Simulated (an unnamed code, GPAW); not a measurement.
# Accuracy in the optics of ScF (model structure)

Aim: to see which settings the spectrum of ScF (model structure) depends on. The cell was made here by substitution or stacking, whether or not such a phase is known. It was built so: All Cl replaced by F and La replaced by Sc in the R-3m structure of LaCl. The cell is first relaxed with the unnamed code.

Calculated with GPAW 26.7.0; DFT, LDA, plane-wave PAW (GPAW data sets), scalar-relativistic, RPA, optical limit.

## (1) The starting structure

The structure is trigonal, space group R-3m (No. 166). Conventional cell: a = 3.123 Å, b = 3.123 Å, c = 21.005 Å, α = 90.00°, β = 90.00°, γ = 120.00°. Nearest to Sc lie 3 F at 2.22 Å. F has 3 Sc at 2.22 Å nearest. All Cl replaced by F and La replaced by Sc in the R-3m structure of LaCl. Farther neighbours and most contacts between anions are not listed.

## (2) Relaxation

Spectra hang on bond lengths, so the cell is first brought to its minimum.

This step: DFT, LDA, plane-wave PAW, default files, scalar-relativistic, relaxation (unnamed code).

The input, input.yaml:

```yaml
crystal:
  lattice:
    - [1.5613778619, 0.9014619289, 7.00170356]
    - [-1.5613778619, 0.9014619289, 7.00170356]
    - [0.0, -1.8029238578, 7.00170356]
  atoms:
    - { symbol: Sc, position: [0.77899, 0.77899, 0.77899] }
    - { symbol: Sc, position: [0.22101, 0.22101, 0.22101] }
    - { symbol: F, position: [0.6157, 0.6157, 0.6157] }
    - { symbol: F, position: [0.3843, 0.3843, 0.3843] }
kpoints:
  mp_grid: { grid: [8, 8, 8] }
scf:
  occupations: { method: fermi_dirac, width: 0.05 }
hamiltonian:
  xc: lda
output:
  forces: true
  stress: true
relax:
  f_tol: 0.02
  max_steps: 50
  cell: {}
```

Launch:

```console
> dft run input.yaml --threads 1 --pin off --max-ram 4096MiB --backend cpu --events-out ev --progress --plain --runs-dir out
```

Numbers of over 12 decimals in the logs are rounded to 6 here.

Output:

```text
[...]
cell:  # Å, volume = 57.9622 Å³
    - [1.656694, 0.956493, 6.096343]
    - [-1.656694, 0.956493, 6.096343]
    - [0, -1.912986, 6.096343]
  atoms:
    - { symbol: Sc, position: [0.764621, 0.764621, 0.764621] }
    - { symbol: Sc, position: [0.235379, 0.235379, 0.235379] }
    - { symbol: F, position: [0.621979, 0.621979, 0.621979] }
    - { symbol: F, position: [0.378021, 0.378021, 0.378021] }
[key lines of the parts left out:]
SCF converged after 4 iterations
Free energy (F): -5770.077701 eV
Fermi energy:    10.452874 eV
P = ⅓ Tr σ = 0.0023 GPa (0.023 kbar)
```

It took 58 s on 1 thread of Arm Neoverse V2, shared host; peak memory 0.36 GiB.

The steps of the relaxation:

```tsv
step	energy less that of the first step (eV)	largest force component (eV/Å)	pressure (GPa)	volume (Å³)
1	0.0000	2.8100	0.41	59.13
2	-0.3189	0.5545	-3.02	62.73
3	-0.4116	0.3092	-1.81	61.55
4	-0.4776	0.4005	0.35	60.10
5	-0.5058	0.1898	0.59	58.98
6	-0.5230	0.0463	0.60	57.87
7	-0.5222	0.0375	-0.33	58.29
8	-0.5232	0.0112	0.03	58.08
9*	-0.5396	0.0123	0.42	58.08
10	-0.5438	0.0328	0.50	57.58
11	-0.5437	0.0026	0.09	57.94
12	-0.5435	0.0020	-0.01	58.01
13*	-0.5438	0.0016	0.00	58.01
14	-0.5440	0.0067	-0.03	57.97
15	-0.5441	0.0015	0.01	57.96
16*	-0.5440	0.0015	0.00	57.96
```

Relaxation steps marked * repeat the geometry before them on a plane-wave basis chosen anew for their cell, so energy and pressure can jump there.

Forces are held to the 12 operations that the run works with; a distortion that breaks them can't arise in this run.

```tsv
cell as run	before	after	change
a (Å)	7.230	6.389	-11.6 %
b (Å)	7.230	6.389	-11.6 %
c (Å)	7.230	6.389	-11.6 %
α (°)	24.94	30.06	+20.5 %
β (°)	24.94	30.06	+20.5 %
γ (°)	24.94	30.06	+20.5 %
volume (Å³/atom)	14.78	14.49	-2.0 %
```

The atoms that moved most (Å, as changes of fractional coordinates times the final cell):

```tsv
atom	dx	dy	dz	length
Sc1	0.000	0.000	-0.263	0.263
Sc2	0.000	0.000	0.263	0.263
F3	0.000	0.000	0.115	0.115
F4	0.000	0.000	-0.115	0.115
```

Final coordinates:

```
Sc F
1.0
     1.65669    0.95649    6.09634
    -1.65669    0.95649    6.09634
     0.00000   -1.91299    6.09634
Sc F
2 2
Cartesian
  0.0000 0.0000 13.9842
  0.0000 0.0000 4.3049
  0.0000 0.0000 11.3754
  0.0000 0.0000 6.9136
```

The relaxation ends with a largest force component of 0.0015 eV/Å and a pressure of 0.00 GPa.

## (3) Ground state

First the ground state: is it a metal or has it a gap?

This step: DFT, LDA, plane-wave PAW (GPAW data sets), scalar-relativistic, ground state (GPAW 26.7.0).

The input, gs.py:

```python
from ase import Atoms
from ase.dft.bandgap import bandgap
from gpaw import GPAW, PW, FermiDirac

atoms = Atoms(['Sc', 'Sc', 'F', 'F'],
              cell=[[1.656694156109, 0.956492816995, 6.096343260800],
                    [-1.656694156109, 0.956492816995, 6.096343260800],
                    [0.000000000000, -1.912985633989, 6.096343260800]],
              scaled_positions=[[0.764621192800, 0.764621192800, 0.764621192800],
                                [0.235378807200, 0.235378807200, 0.235378807200],
                                [0.621978651500, 0.621978651500, 0.621978651500],
                                [0.378021348500, 0.378021348500, 0.378021348500]],
              pbc=[True, True, True])
atoms.calc = GPAW(mode=PW(400), xc='LDA', kpts={'size': (8, 8, 8), 'gamma': True},
                  occupations=FermiDirac(0.05), maxiter=150, txt='gs.txt')
print('energy (eV)', atoms.get_potential_energy())
print('Fermi level (eV)', atoms.calc.get_fermi_level())
print('valence electrons', atoms.calc.get_number_of_electrons())
print('gap (eV)', bandgap(atoms.calc, output=None)[0])
print('direct gap (eV)', bandgap(atoms.calc, direct=True, output=None)[0])
atoms.calc.write('gs.gpw')
```

Launch:

```console
> OMP_NUM_THREADS=1 python gs.py
```

Output:

```text
__  _  _
 | _ |_)|_||  |
 |__||  | ||/\| - 26.7.0

Versions:
  Python: 3.12.14
  ASE:    3.29.0
  Numpy:  2.5.5
  Scipy:  1.18.1
  Libxc:  7.0.0

Input parameters:
  mode=PW(ecut=400.0),
  kpts=MonkhorstPack(size=(8, 8, 8), gamma=True),
  maxiter=150,
  occupations=Occupations(name='fermi-dirac', width=0.05, fixmagmom=False),
  xc=XC(name='LDA')

Diagonalizing LCAO Hamiltonian
Converting LCAO to pw mode

       Sc

[...]
| band index |      eig [eV] | occ [0-2] |
|          0 |       -42.465 |     2.000 |
|        ... |               |           |
|          9 |       -18.814 |     2.000 |
|         10 |        -2.247 |     2.000 |
[...]
|         24 |         9.473 |     0.000 |
|         25 |        10.455 |     0.000 |

No gap
No difference between direct/indirect transitions

--- standard output ---
energy (eV) -22.918935
Fermi level (eV) 6.922361
valence electrons 36.0
gap (eV) 0.0
direct gap (eV) 0.0
[key lines of the parts left out:]
Converged in 10 steps
Free energy:     -22.939980
dipole moment: (0.000000, 0.000000, 0.000006)  # |e|*Ang
```

This step gave:

- energy: -22.92 eV
- Fermi energy: 6.922 eV
- electrons: 36

There are states at the Fermi level within the smearing, so the occupations stay smeared and the carriers get a Drude term.

## (4) Bands for the response

At the fixed density, many empty bands are solved on the mesh of the response, since the spectrum sums over them.

This step: DFT, LDA, plane-wave PAW (GPAW data sets), scalar-relativistic, bands at fixed density (GPAW 26.7.0).

The input, nscf.py:

```python
from ase.dft.bandgap import bandgap
from gpaw import GPAW, FermiDirac

calc = GPAW('gs.gpw').fixed_density(kpts={'size': (12, 12, 12), 'gamma': True}, nbands=53, convergence={'bands': 47},
                                    occupations=FermiDirac(0.05), txt='nscf.txt')
print('gap (eV)', bandgap(calc, output=None)[0])
print('direct gap (eV)', bandgap(calc, direct=True, output=None)[0])
print('top band over the Fermi level (eV)', min(calc.get_eigenvalues(kpt=k)[46] for k in range(len(calc.get_ibz_k_points()))) - calc.get_fermi_level())
calc.write('full.gpw', mode='all')
```

Launch:

```console
> OMP_NUM_THREADS=1 python nscf.py
```

Output:

```text
Diagonalizing LCAO Hamiltonian
Converting LCAO to pw mode
convergence criteria:
- Maximum integral of absolute [eigenst]ate change: 4e-08 eV^2 / valence electron
maximum number of iterations: 150

SCF iterations
|iter     |      energy | eigst |  dens |
|iter:   1||             | +2.91 |       |
|iter:   2||             | +2.47 |       |
|iter:   3||             | +1.92 |       |
[...]
|iter:  13||             | -6.34 |       |
|iter:  14||             | -7.08 |       |
|iter:  15||             | -7.63c|       |
SCF steps: 15
  __  _  _
 | _ |_)|_||  |
 |__||  | ||/\| - 26.7.0

Versions:
  Python: 3.12.14
  ASE:    3.29.0
  Numpy:  2.5.5
  Scipy:  1.18.1
  Libxc:  7.0.0

Input parameters:
  mode=PW(ecut=400.0),
  convergence={'bands': 47},
  gpts=array([30, 30, 30]),
  kpts=MonkhorstPack(size=(12, 12, 12), gamma=True),
  maxiter=150,
  nbands=53,
  occupations=Occupations(name='fermi-dirac', width=0.05, fixmagmom=False),
  parallel={},
  xc=XC(name='LDA')

--- standard output ---
gap (eV) 0.0
direct gap (eV) 0.0
top band over the Fermi level (eV) 22.636828
```

## (5) Dielectric function, RPA

Local fields let the induced charge screen the field inside the cell, which as a rule lowers ε, most along directions where the density is uneven.

This step: DFT, LDA, plane-wave PAW (GPAW data sets), scalar-relativistic, RPA, optical limit (GPAW 26.7.0).

The input, df.py:

```python
from gpaw.response.df import DielectricFunction

df = DielectricFunction('full.gpw', frequencies={'type': 'nonlinear', 'domega0': 0.03, 'omega2': 8},
                        ecut=30,
                        eta=0.2,
                        nbands=47,
                        rate=0.05,
                        txt='df.txt')
for direction in ['x', 'z']:
    df.get_dielectric_function(xc='RPA', direction=direction, filename=f'df_{direction}.csv')
```

Launch:

```console
> OMP_NUM_THREADS=1 python df.py
```

Output:

```text
Using integrator: PointIntegrator
NonLinearFrequencyDescriptor(from 0.000 to 77.231 eV, 516 points)
Nonperiodic BCs:  [False False False]
Using integrator: PointIntegrator
NonLinearFrequencyDescriptor(from 0.000 to 77.231 eV, 516 points)
Nonperiodic BCs:  [False False False]
Using integrator: PointIntegrator

Calculating chi0 body with:
    Ground state adapter containing:
    Number of spins: 1
    Number of kpoints: 1728
    Number of irreducible kpoints: 189
    Number of completely occupied states: 16
    Number of partially occupied states: 19

[...]
Integral kind: spectral function wings

Calculating drude chi0 with:
    Number of frequency points:516
    Plasma frequency decay rate: 0.05 eV

    Ground state adapter containing:
    Number of spins: 1
    Number of kpoints: 1728
    Number of irreducible kpoints: 189
    Number of completely occupied states: 16
    Number of partially occupied states: 19

Symmetries of q_c:
    Direct symmetries (Uq -> q): 12
    Indirect symmetries (TUq -> q): 0
In total 12 allowed symmetries.

189 groups of equivalent kpoints. 89.0625% reduction.

Integral kind: intraband
Plasma frequency:
[[2.48+0.j 0.  -0.j 0.  +0.j]
 [0.  +0.j 2.48+0.j 0.  -0.j]
 [0.  +0.j 0.  -0.j 1.87-0.j]]
```

Sum at mesh points, not converged in k. The Im ε by photon energy; read off at these points:

```tsv
photon energy (eV)	E ∥ x	E ∥ z
0.50	8.67	4.29
1.00	1.99	1.07
1.50	3.54	1.33
2.00	6.98	1.55
2.50	5.65	1.39
3.00	5.67	1.48
3.50	4.79	1.36
4.00	3.96	1.67
4.50	3.95	1.94
4.89	4.38	2.78
5.00	4.36	3.15
5.50	3.80	4.35
6.00	2.21	3.23
6.50	1.58	3.05
7.00	1.08	2.45
7.50	1.36	2.24
8.00	2.15	2.66
8.50	1.77	3.57
9.00	2.30	3.93
9.50	1.96	3.41
10.00	2.29	3.34
10.38	2.71	2.43
10.50	2.66	2.15
11.00	2.07	1.61
11.50	2.03	1.29
12.00	1.45	1.39
12.50	1.30	1.37
13.00	0.944	1.21
13.50	0.685	1.02
14.00	0.545	0.991
14.50	0.486	1.05
```

The most distinct maxima of the Im ε (E ∥ x) lie at 2.06 and 10.38 eV, the highest at 2.06 eV. 

## (6) A changed input

In this try the input is made faulty on purpose, to show what that does.

df.py: that of step 5 with these lines changed.

```diff
@@ -5,6 +5,6 @@
                         eta=0.2,
-                        nbands=47,
+                        nbands=19,
                         rate=0.05,
                         txt='df.txt')
-for direction in ['x', 'z']:
+for direction in ['x']:
     df.get_dielectric_function(xc='RPA', direction=direction, filename=f'df_{direction}.csv')
```

Launch:

```console
> OMP_NUM_THREADS=1 python df.py
```

Output:

```text
Using integrator: PointIntegrator
NonLinearFrequencyDescriptor(from 0.000 to 51.018 eV, 468 points)
Nonperiodic BCs:  [False False False]
Using integrator: PointIntegrator
NonLinearFrequencyDescriptor(from 0.000 to 51.018 eV, 468 points)
Nonperiodic BCs:  [False False False]
Using integrator: PointIntegrator

Calculating chi0 body with:
    Ground state adapter containing:
    Number of spins: 1
    Number of kpoints: 1728
    Number of irreducible kpoints: 189
    Number of completely occupied states: 16
    Number of partially occupied states: 19

    Linear response parametrization:
    q_c: [0.0, 0.0, 0.0]
    Number of frequency points: 468
    Planewave cutoff: 30.0
    Number of bands: 19
    Number of planewaves: 29
    Broadening (eta): 0.2

Integrating chi0 body.

Symmetries of q_c:
    Direct symmetries (Uq -> q): 12
    Indirect symmetries (TUq -> q): 0
In total 12 allowed symmetries.

189 groups of equivalent kpoints. 89.0625% reduction.

Integral kind: spectral function

Calculating chi0 optical extensions with:
    Ground state adapter containing:
    Number of spins: 1
    Number of kpoints: 1728
    Number of irreducible kpoints: 189
    Number of completely occupied states: 16
    Number of partially occupied states: 19

    Linear response parametrization:
    Number of frequency points: 468
    Planewave cutoff: 30.0
    Number of bands: 19
    Number of planewaves: 29
    Broadening (eta): 0.2
Integrating chi0 head and wings.

Symmetries of q_c:
    Direct symmetries (Uq -> q): 12
    Indirect symmetries (TUq -> q): 0
In total 12 allowed symmetries.

189 groups of equivalent kpoints. 89.0625% reduction.

Integral kind: spectral function wings

Calculating drude chi0 with:
    Number of frequency points:468
    Plasma frequency decay rate: 0.05 eV

    Ground state adapter containing:
    Number of spins: 1
    Number of kpoints: 1728
    Number of irreducible kpoints: 189
    Number of completely occupied states: 16
    Number of partially occupied states: 19

Symmetries of q_c:
    Direct symmetries (Uq -> q): 12
    Indirect symmetries (TUq -> q): 0
In total 12 allowed symmetries.

189 groups of equivalent kpoints. 89.0625% reduction.

Integral kind: intraband
Plasma frequency:
[[2.48+0.j 0.  -0.j 0.  +0.j]
 [0.  +0.j 2.48+0.j 0.  -0.j]
 [0.  +0.j 0.  -0.j 1.87-0.j]]
```

The run finished. A setting was moved off its sound value on purpose, so it serves as a test and not as the result.

The fault put into the input: too few bands in the response.

The base run's input doesn't have this fault.

The runs together. The Im ε by photon energy; read off at these points:

```tsv
photon energy (eV)	sound run	this run
0.50	8.67	8.46
1.00	1.99	1.24
1.50	3.54	0.509
2.00	6.98	0.332
2.50	5.65	0.223
3.00	5.67	0.103
3.50	4.79	0.0597
4.00	3.96	0.0367
4.50	3.95	0.0233
4.89	4.38	0.0203
5.00	4.36	0.0200
5.50	3.80	0.0207
6.00	2.21	0.0260
6.50	1.58	0.0420
7.00	1.08	0.109
7.50	1.36	0.473
7.91	2.06	0.763
8.00	2.15	0.742
8.50	1.77	0.437
9.00	2.30	0.467
9.50	1.96	0.316
10.00	2.29	0.0948
10.38	2.71	0.0457
10.50	2.66	0.0383
11.00	2.07	0.0188
11.50	2.03	0.0120
12.00	1.45	0.00860
12.50	1.30	0.00655
13.00	0.944	0.00520
13.50	0.685	0.00426
14.00	0.545	0.00358
14.50	0.486	0.00308
```

## (7) Fewer bands

The geometry of step 5 again, with the band count changed.

How many empty bands does the window need?

df.py: that of step 6 with these lines changed.

```diff
@@ -5,3 +5,3 @@
                         eta=0.2,
-                        nbands=19,
+                        nbands=27,
                         rate=0.05,
```

Launch:

```console
> OMP_NUM_THREADS=1 python df.py
```

Output:

```text
Using integrator: PointIntegrator
NonLinearFrequencyDescriptor(from 0.000 to 56.600 eV, 481 points)
Nonperiodic BCs:  [False False False]
Using integrator: PointIntegrator
NonLinearFrequencyDescriptor(from 0.000 to 56.600 eV, 481 points)
Nonperiodic BCs:  [False False False]
Using integrator: PointIntegrator

Calculating chi0 body with:
    Ground state adapter containing:
    Number of spins: 1
    Number of kpoints: 1728
    Number of irreducible kpoints: 189
    Number of completely occupied states: 16
    Number of partially occupied states: 19

[...]
Integral kind: spectral function wings

Calculating drude chi0 with:
    Number of frequency points:481
    Plasma frequency decay rate: 0.05 eV

    Ground state adapter containing:
    Number of spins: 1
    Number of kpoints: 1728
    Number of irreducible kpoints: 189
    Number of completely occupied states: 16
    Number of partially occupied states: 19

Symmetries of q_c:
    Direct symmetries (Uq -> q): 12
    Indirect symmetries (TUq -> q): 0
In total 12 allowed symmetries.

189 groups of equivalent kpoints. 89.0625% reduction.

Integral kind: intraband
Plasma frequency:
[[2.48+0.j 0.  -0.j 0.  +0.j]
 [0.  +0.j 2.48+0.j 0.  -0.j]
 [0.  +0.j 0.  -0.j 1.87-0.j]]
```

Numbers from this step:

| Quantity | Value |
| --- | --- |
| centre of weight of the strongest loss peak in the window | 6.936 eV |

The runs together. The Im ε by photon energy; read off at these points:

```tsv
photon energy (eV)	base run	fewer bands
0.50	8.67	8.69
1.00	1.99	1.97
1.50	3.54	3.48
2.00	6.98	6.90
2.50	5.65	5.68
3.00	5.67	5.72
3.50	4.79	4.78
4.00	3.96	3.96
4.50	3.95	3.95
4.89	4.38	4.35
5.00	4.36	4.31
5.50	3.80	3.61
6.00	2.21	1.65
6.50	1.58	0.858
7.00	1.08	0.414
7.50	1.36	0.626
8.00	2.15	0.842
8.50	1.77	0.649
9.00	2.30	1.22
9.50	1.96	1.22
10.00	2.29	1.82
10.38	2.71	2.47
10.50	2.66	2.44
11.00	2.07	-
11.50	2.03	-
12.00	1.45	-
12.50	1.30	-
13.00	0.944	-
13.50	0.685	-
14.00	0.545	-
14.50	0.486	-
```

The most distinct maxima of the Im ε (base run) lie at 2.06 and 10.38 eV, the highest at 2.06 eV. 

## (8) Summary of results

The carriers' damping of 0.05 eV is typed, not computed; it shapes the response at the lowest energies. In this version of GPAW the matrix elements of the optical limit are incomplete, which can lower ε − 1 by up to a tenth where first-row anions or d states rule, and shift it by more in d metals. GPAW's carrier term has the form −ωp²/(ω + i·rate)², which damps like twice the rate and fails at low energy, so the curves leave the lowest energies out. In the base run the sum runs over mesh points 0.18 Å⁻¹ apart with no interpolation, so peaks are partly noise of the mesh, and the Drude plasma energy, a sum over the Fermi surface, isn't converged.

[Machine, clock and banner lines and Python warnings are left out of the logs.]

[Logs are printed without paths, hosts, clocks, repeated set-up lines and the standing remarks that a program may print on its own settings, such as how far it seeks lower states.]

[Hosts, paths, dates, database ids (printed as entryN), source tags and the programs' standing remarks are cut or masked in the printed files.]
